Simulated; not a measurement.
# Calculated records

### Phonon-limited resistivity of LuPd3 (Pm-3m)

It takes space group Pm-3m (No. 221, cubic). The conventional cell has a = 4.018 Å, b = 4.018 Å, c = 4.018 Å, α = 90.00°, β = 90.00°, γ = 90.00°. Nearest to Lu lie 12 Pd at 2.84 Å. Nearest to Pd lie 8 Pd at 2.84 Å and 4 Lu at 2.84 Å. Farther neighbours are not listed.

```
method                                          : DFT PBEsol, scalar-relativistic, plane waves, PAW
program                                         : unnamed code
settings of one run                             : cutoff 420 eV, 8×8×8 k-mesh, Methfessel-Paxton occupations, smearing width 0.2 eV, 12×12×12 scattering mesh, 2×2×2 q-mesh
cost                                            : 6 runs, 7.1 min in all on 8 threads of Arm Neoverse V2, shared host (the runs of this entry)
notes                                           : The program’s warnings: eigensolver not converged. The resistivity is not converged: the component that moves most changes by 20 % between the two finest meshes at 300 K. In the run quoted no mode is imaginary at the wavevectors of the 2×2×2 mesh; wavevectors off that mesh are interpolated. Only scattering by harmonic phonons counts; impurities, grain boundaries and thermal expansion are left out.
run                                             : PBEsol, q 2×2×2, k 8×8×8, scattering 12×12×12
coupling constant λ                             : 0.218
log mean phonon energy ħω_log                   : 12.2 meV
states at the Fermi level                       : 1.36 states/eV/spin/cell
resistivity at 300 K                            : 10.6 μΩ cm
Drude plasma energy                             : 4.81 eV
resistivity times mean free path                : 11.9 × 10⁻¹⁶ Ω m²
Hall coefficient at 300 K                       : 8.8 × 10⁻¹¹ m³/C
change between its two finest scattering meshes : λ 10 %, resistivity at 300 K 20 %
time of that run                                : 3.4 min
```

On the last rung that gave a resistivity at the base settings (q 2×2×2, k 8×8×8, scattering 12×12×12), LuPd3 (Pm-3m) has λ = 0.22 and a phonon-limited resistivity of 10.6 μΩ cm at 300 K. The Sommerfeld coefficient follows from γ = (π²/3) k_B² N(E_F)(1 + λ) with both spins counted, 7.81 with the factor and 6.41 without (mJ/(mol K²), run with q 2×2×2, k 8×8×8, scattering 12×12×12).

[Logs are printed without paths, hosts, clocks, repeated set-up lines and the standing remarks that a program may print on its own settings, such as how far it seeks lower states.]

[Hosts, paths, dates, database ids (printed as entryN), source tags and the programs' standing remarks are cut or masked in the printed files.]
